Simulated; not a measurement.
# How many bands does the GW gap of NbS2Cl2 (layers cut from the bulk crystal) need?

Aim: see how the G0W0 gap of NbS2Cl2 (layers cut from the bulk crystal) on PBE moves with empty bands and screening cutoff, and what each rung costs.

Method: G0W0 on PBE, plane waves, PAW; PAW set soft_1.

## (1) The starting structure

The cell holds 10 atoms: 4 S, 4 Cl and 2 Nb. Its edges and angles: a = 6.356 Å, b = 6.238 Å, c = 31.300 Å, α = 90.0°, β = 90.0°, γ = 119.4°. It derives from NbS2Cl2. Vacuum lies along c.

The structure was relaxed with PBE-D3(BJ). The runs that relaxed it are not among those shown. The Coulomb interaction is cut off across the vacuum.

## (2) 363 empty bands, screening to 28 eV

G0W0 replaces the xc potential by the self-energy, built once from these orbitals. Only a window of levels is corrected, while the sums run over the empty bands that the input names. This step takes PAW set soft_1 files.

The input, input.yaml:

```yaml
crystal:
  lattice:
    - [6.3563652822, 0.0184307147, 0.0]
    - [-3.0768572646, 5.4266171689, 0.0]
    - [0.0, 0.0, 31.3]
  atoms:
    - { symbol: S, position: [1.0, 0.1511311842, 0.4349992932] }
    - { symbol: Cl, position: [0.4135834069, 0.0202418744, 0.453724526] }
    - { symbol: Cl, position: [0.5864165931, 0.6066584675, 0.453724526] }
    - { symbol: S, position: [1.0, 0.4166964946, 0.4720881732] }
    - { symbol: Nb, position: [0.7406669495, 0.9941661357, 0.5] }
    - { symbol: Nb, position: [0.2593330505, 0.2534991863, 0.5] }
    - { symbol: S, position: [1.0, 0.8309688274, 0.5279118268] }
    - { symbol: Cl, position: [0.4135834069, 0.6410068545, 0.546275474] }
    - { symbol: Cl, position: [0.5864165931, 0.2274234476, 0.546275474] }
    - { symbol: S, position: [1.0, 0.0965341378, 0.5650007068] }
  periodic: [true, true, false]
kpoints:
  mp_grid: { grid: [3, 3, 1] }
hamiltonian:
  xc: pbe
  pseudopotentials: { kind: paw, paw: { folder: soft_1 } }
scf:
  occupations: { method: fixed }
gw:
  n_empty_bands: 363
  ecut_chi: 28
  qp_bands: [v3, c3]
  qp_kpoints: band_edges
  screening: { model: contour_deformation }
```

Command:

```console
$ dft run input.yaml --threads 4 --pin off --max-ram 17510MiB --backend cpu --events-out ev --progress --plain --runs-dir out
```

Numbers of over 12 decimals in the logs are rounded to 6 here.

The program printed:

```text
Engine: dft, aarch64-unknown-linux-gnu
Pseudopotentials: kind: paw
Pseudopotential: S, paw, valence charge 6, recommended cutoff 420 eV (normal), soft_1/S.paw
Pseudopotential: Cl, paw, valence charge 7, recommended cutoff 420 eV (normal), soft_1/Cl.paw
Pseudopotential: Nb, paw, valence charge 13, recommended cutoff 420 eV (normal), soft_1/Nb.paw
Functional definition: PBE
  parameter kappa = 0.804
  parameter beta = 0.066725
  exchange = pbe_x(kappa = kappa, mu = beta*pi^2/3)
  correlation = pbe_c(beta = beta)
Crystal: 10 atoms, lattice volume = 1081.423 Å³
Basis set: ecut = 420 eV, 21253 PW (Γ)
Bands: 49, of which v1, the nominal top of the filled ones, is band 39 counted from 1 (38 counted from 0)
Symmetry: 4 space group operations
Space group: C2/m (ITA 12), of the structure as read, at distance tolerance 1.0e-4 Å
k-points: 4 of 9
Non-local potential: S, projectors of the file, l = 0: 2, l = 1: 2, l = 2: 1
Non-local potential: Cl, projectors of the file, l = 0: 2, l = 1: 2, l = 2: 1
Non-local potential: Nb, projectors of the file, l = 0: 3, l = 1: 2, l = 2: 2, l = 3: 1
PAW form: soft (Blöchl's): semilocal exchange-correlation on the pseudo side does not see the compensation charge
PAW one-centre angular grid: S, 110 points (default); XC on 64 Gauss nodes
PAW one-centre angular grid: Cl, 110 points (default); XC on 64 Gauss nodes
PAW one-centre angular grid: Nb, 590 points (default); XC on 64 Gauss nodes
Initial density: superposition of atomic densities (neutral atoms: chi_scale 0, normalization atom)
Initial wavefunctions: pseudopotential atomic-orbital guess
Functional: x = pbe(κ = 0.804, μ = 0.219515), c = pbe(β = 0.066725)
SCF iter   1: F=—  HF=-17044.809404 eV  |F-HF|=—  |Δ(HF+E_count)|=         —  Δρ=2.78e-2  dr2=1.30e1  ethr=3.10e-3  ⟨swp⟩=7.0  Hψ=1063  notcnv=0  defer=27
preconditioner: auto → Resta (q_TF=auto, 1.760 Å⁻¹)  ε∞=1.8  [insulator: Δε(μ)=1.525 eV  Ē_g=10.006 eV  n_scr=94 (ndim 8)  ℏωp=8.9 eV  f_vac=0.770  ε∞_Penn≈1.8  vacuum switching on, ρ_ref=7.3e-3 e/Å³]
SCF iter   2: F=—  HF=-17042.575203 eV  |F-HF|=—  |Δ(HF+E_count)|=    2.23e0  Δρ=1.72e-2  dr2=8.74e0  ethr=3.10e-3  ⟨swp⟩=5.0  Hψ=581  notcnv=0  defer=28
SCF iter   3: F=—  HF=-17041.461528 eV  |F-HF|=—  |Δ(HF+E_count)|=    1.11e0  Δρ=8.64e-3  dr2=9.84e-1  ethr=3.10e-3  ⟨swp⟩=5.2  Hψ=614  notcnv=0  defer=16
SCF iter   4: F=—  HF=-17041.286116 eV  |F-HF|=—  |Δ(HF+E_count)|=   1.75e-1  Δρ=3.01e-3  dr2=5.72e-2  ethr=1.26e-3  ⟨swp⟩=3.5  Hψ=318  notcnv=0  defer=30
SCF iter   5: F=—  HF=-17041.289233 eV  |F-HF|=—  |Δ(HF+E_count)|=   3.12e-3  Δρ=7.60e-4  dr2=7.39e-3  ethr=7.34e-5  ⟨swp⟩=3.2  Hψ=438  notcnv=0  defer=32
SCF iter   6: F=—  HF=-17041.288592 eV  |F-HF|=—  |Δ(HF+E_count)|=   6.41e-4  Δρ=2.53e-4  dr2=6.02e-4  ethr=9.47e-6  ⟨swp⟩=3.8  Hψ=401  notcnv=0  defer=32
SCF iter   7: F=—  HF=-17041.288659 eV  |F-HF|=—  |Δ(HF+E_count)|=   6.70e-5  Δρ=1.23e-4  dr2=3.47e-4  ethr=7.71e-7  ⟨swp⟩=2.8  Hψ=427  notcnv=0  defer=32
SCF iter   8: F=—  HF=-17041.288596 eV  |F-HF|=—  |Δ(HF+E_count)|=   6.32e-5  Δρ=4.93e-5  dr2=4.70e-5  ethr=4.44e-7  ⟨swp⟩=2.8  Hψ=320  notcnv=0  defer=32
SCF iter   9: F=—  HF=-17041.288588 eV  |F-HF|=—  |Δ(HF+E_count)|=   7.69e-6  Δρ=1.07e-5  dr2=2.34e-6  ethr=6.02e-8  ⟨swp⟩=3.5  Hψ=425  notcnv=0  defer=32
SCF iter  10: F=-17041.288588 eV  HF=-17041.288588 eV  |F-HF|=3.63e-8  |Δ(HF+E_count)|=   3.22e-7  Δρ=2.37e-6  dr2=9.89e-8  ethr=1.28e-10  ⟨swp⟩=18.8  Hψ=1366  notcnv=0
SCF 1 converged in 10 iterations: F = -17041.288588 eV  dr2 = 9.89e-8
  greatest PAW one-centre occupation: 0.998 electrons in one spin orbital (limit 2), on the Nb atom at site 5 (counted from 0), in its partial waves of l = 0
NSCF: frozen V_eff on 4 k-points
G₀W₀ screening: q 1/4
[... further progress lines ...]
NSCF: frozen V_eff on 1 k-points
NSCF: frozen V_eff on 1 k-points
[...]
SCF converged after 10 iterations
Free energy (F): -17041.288588 eV
Harris-Foulkes:  -17041.288588 eV  (|F-HF|=3.63e-8)
Internal energy: -17041.288588 eV  (E = F + TS)
E sigma→0 (E₀):  -17041.288588 eV
Fermi energy:    -5.642142 eV
--- Per-component energies (eV) ---
  E_band       = -1412.236524
  E_kinetic    = 1777.510973
  E_local      = -104090.759102  (includes V_loc(G=0)·N_el)
  E_nonlocal   = 451.599056
  E_hartree    = 50965.002296
  E_xc         = -1116.060543
  E_vxc        = -1196.918451  (∫ρ·V_xc dr)
  E_paw        = -11233.882903  (= ΣΔE_a)
  E_vpaw       = -283.705705  (= ΣTr[D̂ρ^β])
  E_aug_tail   = 0.000531  (compensation charges beyond the density's cutoff)
  E_ewald      = 46205.301104
  E_smearing   = -0.000000  (= −TS)
  E_closure    = 0.000000  (closes the sum)
  Σ components = -17041.288588   (vs F -17041.288588, Δ=0.00e0)
--- Band table (eV) ---
  k-point 0: bands = [... 35 lower, -7.1568, -7.1446, -6.6409, -5.7717, -3.8133, -3.2913, -3.0601, -2.7254, ... 6 higher]
  k-point 1: bands = [... 35 lower, -7.2956, -6.8308, -6.5289, -5.6868, -3.6765, -3.3747, -3.2811, -2.9873, ... 6 higher]
  k-point 2: bands = [... 35 lower, -7.1504, -7.0896, -6.6637, -5.6421, -3.9396, -3.3148, -3.2597, -2.9314, ... 6 higher]
  k-point 3: bands = [... 35 lower, -7.1895, -7.0542, -6.4929, -5.6560, -3.5322, -3.4865, -3.4041, -3.0381, ... 6 higher]
--- G₀W₀: contour deformation, 6 samples at zero and on the imaginary axis and 1 off it, 9 q-points, 363 empty bands' worth ---
  eigenvalues of the whole cell's RPA ε∞ on this k-mesh (on a slab, of 1 + 4πα/V) = 1.1509, 1.8821, 2.0214; static W/v taken at q = 0 is 0.659702
  gw.qp_kpoints: band_edges: 4 of 4 stored k-points solved, in 1 pass; an edge of the gap read off the rows below is read off those points alone
  `?` marks the rows in doubt; gw_qp.tsv's column doubts and the gw_qp event give each row's grounds
    ik  band        ε_KS         Σx   Σc(E_QP)       V_xc       Z   E_QP_lin       E_QP  E_QP is
     0    37     -7.1446   -19.8168     2.6864   -16.6802  0.7570    -7.5995    -7.5948  root
     0    38     -6.6409   -18.3067     2.0112   -16.0071  0.7653    -6.9310    -6.9293  root
     0    39     -5.7717   -19.0454     1.4507   -17.6215  0.7628    -5.7448    -5.7448  root
     0    40     -3.8133   -10.3550    -3.2324   -15.0987  0.7708    -2.2232    -2.3020  root
     0    41     -3.2913   -13.0396    -3.9938   -18.7168  0.7573    -1.4771    -1.6080  root ?
     0    42     -3.0601   -11.8224    -3.7785   -17.2132  0.7579    -1.3438    -1.4477  root ?
     1    37     -6.8308   -19.4056     2.4270   -16.5808  0.7643    -7.2322    -7.2285  root
     1    38     -6.5289   -18.6850     2.1363   -16.2332  0.7654    -6.8465    -6.8444  root
     1    39     -5.6868   -19.0405     1.4735   -17.5625  0.7650    -5.6913    -5.6913  root
     1    40     -3.6765   -10.8470    -3.6082   -16.0122  0.7686    -2.0308    -2.1195  root
     1    41     -3.3747   -12.0515    -3.8269   -17.5180  0.7625    -1.6266    -1.7351  root ?
     1    42     -3.2811   -12.1156    -3.8839   -17.6387  0.7614    -1.5324    -1.6419  root ?
     2    37     -7.0896   -19.9914     2.6847   -16.8512  0.7567    -7.5497    -7.5450  root
     2    38     -6.6637   -18.3441     2.1420   -15.8582  0.7646    -7.0103    -7.0076  root
     2    39     -5.6421   -18.8279     1.4164   -17.3995  0.7657    -5.6541    -5.6541  root
     2    40     -3.9396   -11.0831    -3.5447   -16.1884  0.7699    -2.2934    -2.3790  root
     2    41     -3.3148   -12.5012    -3.9364   -18.1211  0.7619    -1.5156    -1.6314  root ?
     2    42     -3.2597   -11.9557    -3.7618   -17.3430  0.7607    -1.5262    -1.6342  root ?
     3    37     -7.0542   -18.8461     2.2647   -16.2284  0.7603    -7.4101    -7.4072  root
     3    38     -6.4929   -18.7629     2.2710   -16.1050  0.7671    -6.8831    -6.8799  root
     3    39     -5.6560   -18.8702     1.4231   -17.4442  0.7650    -5.6590    -5.6590  root
     3    40     -3.5322   -10.9959    -3.6099   -16.1794  0.7659    -1.8729    -1.9586  root
     3    41     -3.4865   -12.6420    -3.9505   -18.2846  0.7645    -1.6789    -1.7944  root ?
     3    42     -3.4041   -11.5977    -3.8388   -17.0340  0.7641    -1.7113    -1.8066  root
```

Run time: 2.2 min. Hardware: 4 threads of Arm Neoverse V1, shared host; peak memory 4.9 GiB; 8.6 min of CPU time.

Numbers from this step:

| Item | Value |
| --- | --- |
| bands summed | 402 |
| plane waves in the screening matrix | 381 |
| q-points in the mesh | 9 |
| G0W0 gap on the mesh | 3.275 eV |
| k of the valence top | 0.3333, 0, 0 |
| k of the conduction bottom | 0.3333, 0, 0 |
| starting gap on the mesh | 1.703 eV |
| Z at the valence top | 0.7657 |
| Z at the conduction bottom | 0.7699 |
| least direct G0W0 gap on the computed points | 3.275 eV |

The gap on the mesh goes from 1.70 eV to 3.28 eV, a correction of +1.57 eV. Between the two edge states, bare exchange in place of the xc potential would open the gap by 6.53 eV, and correlation takes back 4.96 eV.

## (3) 868 empty bands, screening to 50 eV

Another rung: the empty bands reach about as high as the screening cutoff, so the two stay in balance.

Edit input.yaml of step 2 so:

```diff
@@ -24,5 +24,6 @@
   occupations: { method: fixed }
+  convergence: { dr2_threshold: 1.0e-10 }
 gw:
-  n_empty_bands: 363
-  ecut_chi: 28
+  n_empty_bands: 868
+  ecut_chi: 50.0
   qp_bands: [v3, c3]
```

The program printed:

```text
[...]
Crystal: 10 atoms, lattice volume = 1081.423 Å³
Basis set: ecut = 420 eV, 21253 PW (Γ)
Bands: 49, of which v1, the nominal top of the filled ones, is band 39 counted from 1 (38 counted from 0)
[... 1 set-up line as in the run before ...]
[...]
k-points: 4 of 9
[...]
SCF iter   1: F=—  HF=-17044.809404 eV  |F-HF|=—  |Δ(HF+E_count)|=         —  Δρ=2.78e-2  dr2=1.30e1  ethr=3.10e-3  ⟨swp⟩=7.0  Hψ=1063  notcnv=0  defer=27
[...]
SCF iter  13: F=-17041.288588 eV  HF=-17041.288588 eV  |F-HF|=3.64e-11  |Δ(HF+E_count)|=  1.60e-10  Δρ=5.46e-8  dr2=6.28e-11  ethr=1.00e-12  ⟨swp⟩=20.2  Hψ=1096  notcnv=0
SCF 1 converged in 13 iterations: F = -17041.288588 eV  dr2 = 6.28e-11
[...]
NSCF: frozen V_eff on 4 k-points
G₀W₀ screening: q 1/4
[... further progress lines ...]
[...]
SCF converged after 13 iterations
Free energy (F): -17041.288588 eV
[...]
Internal energy: -17041.288588 eV  (E = F + TS)
E sigma→0 (E₀):  -17041.288588 eV
Fermi energy:    -5.642229 eV
[...]
--- Band table (eV) ---
  k-point 0: bands = [... 35 lower, -7.1568, -7.1446, -6.6409, -5.7718, -3.8134, -3.2914, -3.0602, -2.7254, ... 6 higher]
  k-point 1: bands = [... 35 lower, -7.2957, -6.8308, -6.5290, -5.6869, -3.6765, -3.3748, -3.2812, -2.9874, ... 6 higher]
  k-point 2: bands = [... 35 lower, -7.1504, -7.0896, -6.6637, -5.6422, -3.9397, -3.3149, -3.2598, -2.9315, ... 6 higher]
  k-point 3: bands = [... 35 lower, -7.1895, -7.0543, -6.4929, -5.6561, -3.5322, -3.4866, -3.4042, -3.0382, ... 6 higher]
[...]
0    37     -7.1446   -19.8169     2.4788   -16.6803  0.7477    -7.8132    -7.8024  root
     0    38     -6.6409   -18.3067     1.7533   -16.0071  0.7553    -7.1940    -7.1872  root
     0    39     -5.7718   -19.0454     1.1155   -17.6216  0.7542    -6.0820    -6.0802  root
     0    40     -3.8134   -10.3550    -3.4640   -15.0987  0.7620    -2.4871    -2.5336  root
     0    41     -3.2914   -13.0397    -4.2997   -18.7168  0.7486    -1.8493    -1.9139  root
     0    42     -3.0602   -11.8225    -4.0682   -17.2133  0.7487    -1.6748    -1.7375  root
     1    37     -6.8308   -19.4056     2.2052   -16.5808  0.7548    -7.4593    -7.4504  root
     1    38     -6.5290   -18.6850     1.8918   -16.2332  0.7555    -7.0962    -7.0889  root
[...]
3    39     -5.6561   -18.8703     1.1013   -17.4443  0.7563    -5.9828    -5.9809  root
     3    40     -3.5322   -10.9963    -3.8758   -16.1799  0.7575    -2.1688    -2.2245  root
     3    41     -3.4866   -12.6421    -4.2706   -18.2847  0.7556    -2.0574    -2.1146  root
     3    42     -3.4042   -11.5975    -4.1123   -17.0337  0.7559    -2.0228    -2.0803  root
```

Wall time 9.1 min (4 threads); peak memory 13 GiB; 36 min of CPU time.

Numbers from this step:

| Property | Result |
| --- | --- |
| bands summed | 907 |
| plane waves in the screening matrix | 901 |
| q-points in the mesh | 9 |
| G0W0 gap on the mesh | 3.334 eV |
| k of the valence top | 0.3333, 0, 0 |
| k of the conduction bottom | 0.3333, 0, 0 |
| starting gap on the mesh | 1.703 eV |
| Z at the valence top | 0.7570 |
| Z at the conduction bottom | 0.7615 |
| least direct G0W0 gap on the computed points | 3.334 eV |

Against the run with 3×3×1 mesh, 363 empty bands, screening to 28 eV, PAW set soft_1 files, the gap moves by +0.06 eV.

## (4) Side by side

Times are wall times on 4 threads of Arm Neoverse V1, shared host, good to a factor of about two.

```
 mesh           files            frequency  bands summed  cutoff (eV)  start (eV)  G0W0 (eV)     time  host memory (GiB)
3×3×1  PAW set soft_1  contour deformation           402           28       1.703      3.275  2.2 min                4.9
3×3×1  PAW set soft_1  contour deformation           907           50       1.703      3.334  9.1 min                 13
```

The parts of the quasiparticle energy at the two band edges (eV; QP = start + Σx + Σc − Vxc):

```csv
run,edge,start,Σx,Σc,Vxc,Z,QP
402 bands,valence top,-5.64,-18.83,1.42,-17.40,0.77,-5.65
402 bands,conduction bottom,-3.94,-11.08,-3.54,-16.19,0.77,-2.38
907 bands,valence top,-5.64,-18.83,1.10,-17.40,0.76,-5.97
907 bands,conduction bottom,-3.94,-11.08,-3.81,-16.19,0.76,-2.64
```

## (5) Results

| Quantity | Value |
| --- | --- |
| 402 bands, 28 eV | 3.275 eV |
| 907 bands, 50 eV | 3.334 eV |
| estimated limit in bands and cutoff | 3.38 eV |
| mesh and start | 3×3×1, PBE |

**Reading.** A line in one over the bands through the two rungs gives 3.38 eV, +0.05 eV from the top rung; with two points alone it is an unchecked estimate. The rungs stand 0.11 eV (402 bands) and 0.05 eV (907 bands) from it. From 402 to 907 bands the gap moves by +0.06 eV while the time grows 4.2-fold. Σc changes by −0.32 eV at the valence top and −0.26 eV at the conduction bottom, so the levels themselves move more than the gap between them. The 3×3×1 mesh misses a band edge: over a band path and its finer mesh (run apart) the PBE gap is 1.64 eV, so the G0W0 gap over the zone may lie about 0.06 eV below its value on the mesh. The mesh in the plane is coarse for a sheet; gap and any exciton binding can still move on denser ones. The many-body steps are scalar-relativistic: spin-orbit coupling is not in them.

[Paths, hosts, dates, memory and timing lines, banners, echoed tables and standing remarks are left out of the program output.]

[Logs are printed without paths, hosts, clocks, repeated set-up lines and the standing remarks that a program may print on its own settings, such as how far it seeks lower states.]

[Runs of the session that timed out or met a known fault of the program may be left out.]

[Cells called generated may have been cut or substituted from an entry of the Crystallography Open Database or the Materials Project.]

[Hosts, paths, dates, database ids (printed as entryN), source tags and the programs' standing remarks are cut or masked in the printed files.]
